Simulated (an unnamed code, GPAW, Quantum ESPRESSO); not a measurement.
# Angle-resolved view of monolayer H-TaSe2, part 10 of 10

Wanted: the bands by layer, the work function or ionisation potential, and valence spectra of monolayer H-TaSe2. The plain 1×1 cell leaves out the charge-density wave that the real sheet forms. Spin–orbit coupling is left out of the bands unless a step names it.

From the literature, measured:
- Band energy, upper non-dispersive band, below Fermi level: 0.3 eV (ARPES; MBE-grown monolayer on bilayer graphene; 10 K; Weak non-dispersive state, seen in the graphene K-point spectrum and overlapping graphene pi bands; charge density wave phase). “Controlling structure and interfacial interaction of monolayer TaSe2 on bilayer graphene”, 2024, pmc:11018566.
- Band energy, first non-dispersive CDW state, below Fermi level: 0.3 eV (ARPES; MBE monolayer on bilayer graphene; Weak non-dispersive feature seen near graphene K point, overlapping graphene pi bands; charge-density-wave phase on a substrate.). “Controlling structure and interfacial interaction of monolayer TaSe2 on bilayer graphene”, 2024, arxiv:2407.19207.

unnamed code, Quantum ESPRESSO 7.5 and GPAW 26.7.0; DFT, LDA, plane-wave PAW, default files, scalar-relativistic (the session's first sound run).

So far, work function, upper face (eV): step 3 (relaxing the atoms, LDA) 5.52; step 4 (bands by layer, LDA) 5.62; step 6 (Quantum ESPRESSO: planar potential) 5.63; step 9 (the same cell in GPAW, LDA, GPAW) 5.63.

## (10) GPAW with atomic orbitals (continued)

Level of this step: DFT, LDA, PAW datasets of GPAW, numerical atomic orbitals (LCAO), scalar-relativistic (GPAW).

Peaks of A(k,E) at the labelled points: for each region the eleven nearest the zero at most, each over 6 % of that point's highest, and the highest may be left out; weight and spread sum the levels within three half widths or 0.3 eV, so near peaks share levels. Peaks of the spectral function, the first 40 of 85 rows:

```
point  weight on  E (eV)  A (1/eV)  weight near the peak  rms spread of levels (eV)
    K      total    -4.8     7.255                     4                      0.068
    K      total   -3.92     4.838                     2                          0
    K      total   -3.32     4.962                     2                          0
    K      total   -2.82      4.78                     2                          0
    K      total   -1.74     4.424                     2                          0
    K      total    0.76      4.33                     2                          0
    K      total     2.5     4.363                     2                          0
    K      total    3.92     4.566                     2                          0
    K        top    -4.8     2.408                 1.326                      0.067
    K        top   -3.92     1.566                  0.65                          0
    K        top   -3.32     1.416                 0.541                          0
    K        top    -2.8     1.987                 0.865                          0
    K        top   -1.74     1.404                 0.633                          0
    K        top    0.76     0.611                 0.279                          0
    K        top     2.5     0.307                 0.131                          0
    K        top    3.92     1.319                 0.597                          0
    K     middle   -4.84     0.599                 0.309                      0.064
    K     middle   -3.92     0.739                 0.301                          0
    K     middle   -3.32     1.307                 0.589                          0
    K     middle   -1.74     0.523                 0.232                          0
    K     middle    0.76     2.478                 1.155                          0
    K     middle     2.5     2.674                 1.242                          0
    K     middle    3.92     1.007                   0.4                          0
    K     bottom    -4.8     2.158                 1.187                      0.067
    K     bottom   -3.92     1.432                 0.592                          0
    K     bottom   -3.32     1.368                 0.528                          0
    K     bottom    -2.8     1.858                 0.808                          0
    K     bottom   -1.74     1.335                 0.602                          0
    K     bottom    0.76     0.581                 0.265                          0
    K     bottom     2.5     0.239                 0.099                          0
    K     bottom    3.92     1.299                  0.59                          0
    Γ      total    -5.7     4.263                     2                          0
    Γ      total    -1.9      9.74                     6                      0.122
    Γ      total    -0.7     8.757                     4                          0
    Γ      total     0.7     4.435                     2                          0
    Γ      total    3.68     16.97                     8                       0.01
    Γ        top    -5.7     1.011                 0.474                          0
    Γ        top   -1.88     1.954                 1.421                      0.129
    Γ        top   -1.66     1.972                 1.421                      0.129
    Γ        top    -0.7     2.453                 1.123                          0
```

From the Fermi level. Planar mean, electrostatic potential against z:

z (Å), planar mean, electrostatic potential (eV) and a bar from the least value:
```
      0.0        5.6 ##############################
      0.5        5.6 ##############################
      1.0        5.6 ##############################
      1.5        5.6 ##############################
      2.0        5.6 ##############################
      2.5        5.6 ##############################
      3.0        5.6 ##############################
      3.5        5.6 ##############################
      4.0        5.6 ##############################
      4.5        5.6 ##############################
      5.0        5.6 ##############################
      5.5        5.6 ##############################
      6.0        5.3 ##############################
      6.5        3.9 ############################
      7.0       -2.2 ####################
      7.5      -17.5 #
      8.0      -10.7 ##########
      8.5       -5.9 ################
      9.0      -16.2 ###
      9.5      -17.4 #
     10.0       -6.5 ###############
     10.5       -9.2 ############
     11.0      -18.5 
     11.5       -3.6 ###################
     12.0        3.6 ###########################
     12.5        5.2 ##############################
     13.0        5.6 ##############################
     13.5        5.6 ##############################
     14.0        5.6 ##############################
     14.5        5.6 ##############################
     15.0        5.6 ##############################
     15.5        5.6 ##############################
     16.0        5.6 ##############################
     16.5        5.6 ##############################
     17.0        5.6 ##############################
     17.5        5.6 ##############################
     18.0        5.6 ##############################
```

The DOS has structure finer than the step of the table below, so its rows give means over 0.5 eV, whole bins alone (the curve runs from -15.6 to 7.8 eV). Peaks (eV: height): -12.40: 4.63, -3.60: 4.14, -2.80: 4.45, -1.40: 6.08, 2.80: 3.13, 3.40: 5.91, 4.20: 3.12.

Table of DOS by E, zero at the Fermi level; means over each step:

```
E (eV)  DOS (states/eV/cell)
 -15.0                     0
 -14.5                 0.128
 -14.0                 0.544
 -13.5                 0.707
 -13.0                  1.78
 -12.5                  4.01
 -12.0                 0.838
 -11.5                     0
 -11.0                     0
 -10.5                     0
 -10.0                     0
  -9.5                     0
  -9.0                     0
  -8.5                     0
  -8.0                     0
  -7.5                     0
  -7.0                     0
  -6.5                     0
  -6.0                 0.179
  -5.5                  1.35
  -5.0                  2.15
  -4.5                  2.02
  -4.0                  2.43
  -3.5                  2.32
  -3.0                  2.15
  -2.5                  2.62
  -2.0                  1.83
  -1.5                  4.22
  -1.0                  2.18
  -0.5                  1.21
   0.0                  2.25
   0.5                  1.05
   1.0                0.0545
   1.5                     0
   2.0                5.5e-4
   2.5                 0.861
   3.0                  2.80
   3.5                  4.42
   4.0                  2.96
   4.5                  1.64
   5.0                  1.73
   5.5                  2.00
   6.0                 0.543
   6.5                  1.36
   7.0                 0.852
   7.5                 0.980
```

Levels are drawn here with a half width of 0.15 eV, so heights of A(k,E) don't compare between steps with other widths.

## (11) One cell, several programs

Each program ran the same cell and functional with its own potentials and basis. Levels are from each run's zero of energy. The LCAO run uses a double-zeta polarised basis, which isn't converged: its levels can miss those of plane waves by tenths of an eV or more, filled ones included.

```
                      quantity  unnamed    QE   GPAW  GPAW LCAO
work function, upper face (eV)    5.62   5.63   5.63       5.63
               level at K (eV)   -1.75  -1.74  -1.74      -1.75
               level at K (eV)   -1.75  -1.74  -1.74      -1.75
               level at K (eV)    0.74   0.74   0.74       0.76
               level at K (eV)    0.74   0.74   0.74       0.76
               level at Γ (eV)   -0.69  -0.69  -0.69      -0.69
               level at Γ (eV)   -0.69  -0.69  -0.69      -0.69
               level at Γ (eV)    0.60   0.60   0.60       0.70
               level at Γ (eV)    0.60   0.60   0.60       0.70
               level at M (eV)   -0.68  -0.68  -0.68      -0.69
               level at M (eV)   -0.68  -0.68  -0.68      -0.69
               level at M (eV)   -0.35  -0.35  -0.35      -0.35
               level at M (eV)   -0.35  -0.35  -0.35      -0.35
```

## (12) What came out

```json
{
 "work function": "5.62 eV"
}
```

What this shows: The Fermi level of monolayer H-TaSe2 lies 5.62 eV below the vacuum. At 21.2 eV the valence spectrum has its highest listed peaks within 10.8 eV at 0.1 eV (Ta 5d), 1.4 eV (Se 4p), 2.7 eV (Ta 5d), 3.6 eV (Ta 5d) and 4.7 eV (Ta 5d). At 1486.7 eV the valence spectrum has its highest listed peaks within 13 eV at 0.1 eV (Ta 5d), 1.4 eV (Se 4p), 2.7 eV (Se 4p), 3.6 eV (Se 4p) and 12.5 eV (Se 4s). The shell named is the one with most of the intensity, cross sections included, not always the one with most states there. In the main run, from 1486.7 eV towards hard X-rays the Se 4s share grows by 19 points, as its cross section falls more slowly with photon energy than those of the shells it gains on. The plane-wave programs agree on the work function, upper face to 0.01 eV. Over the 12 levels in this table, those of QE differ from the unnamed code's by 0.002 eV on average and 0.007 eV at most, matching each to the nearest level within 0.3 eV. Over the 12 levels in this table, those of GPAW differ from the unnamed code's by 0.005 eV on average and 0.013 eV at most, matching each to the nearest level within 0.3 eV. Over the 12 levels in this table, those of GPAW LCAO differ from the unnamed code's by 0.023 eV on average and 0.101 eV at most, matching each to the nearest level within 0.3 eV. No difference from the measured values is worked out, since they weren't matched one to one with these outputs. This material forms a charge-density wave below an ordering temperature, which the 1×1 cell can't hold. Small or evenly spaced maxima in the DOS and spectra can be ripples of the k-mesh. Spin–orbit coupling is left out, which matters for the heavy atoms here.

Wall times in the study that this comes from, which may hold more runs than are used here (TaSe2, 3 atoms), on shared hosts:

| program | run | level | k-mesh | cutoff | hardware | wall time |
| --- | --- | --- | --- | --- | --- | --- |
| unnamed code | SCF, states at listed k-points, fields at the nuclei and DOS | LDA, spin-polarised | 12×12×1 | 420 eV | 8 threads of AMD EPYC 7B13 (Zen 3) | 9.6 s |

Each time is that of one step. Some steps read the files of earlier runs, which need not all be listed here.

[Logs are printed without paths, hosts, clocks, repeated set-up lines and the standing remarks that a program may print on its own settings, such as how far it seeks lower states.]

[Hosts, paths, dates, database ids (printed as entryN), source tags and the programs' standing remarks are cut or masked in the printed files.]

[Maps of the electrostatic potential energy from the unnamed code leave out the sawtooth potential of an applied field or a dipole correction, so their vacuum need not be flat; work functions include it.]
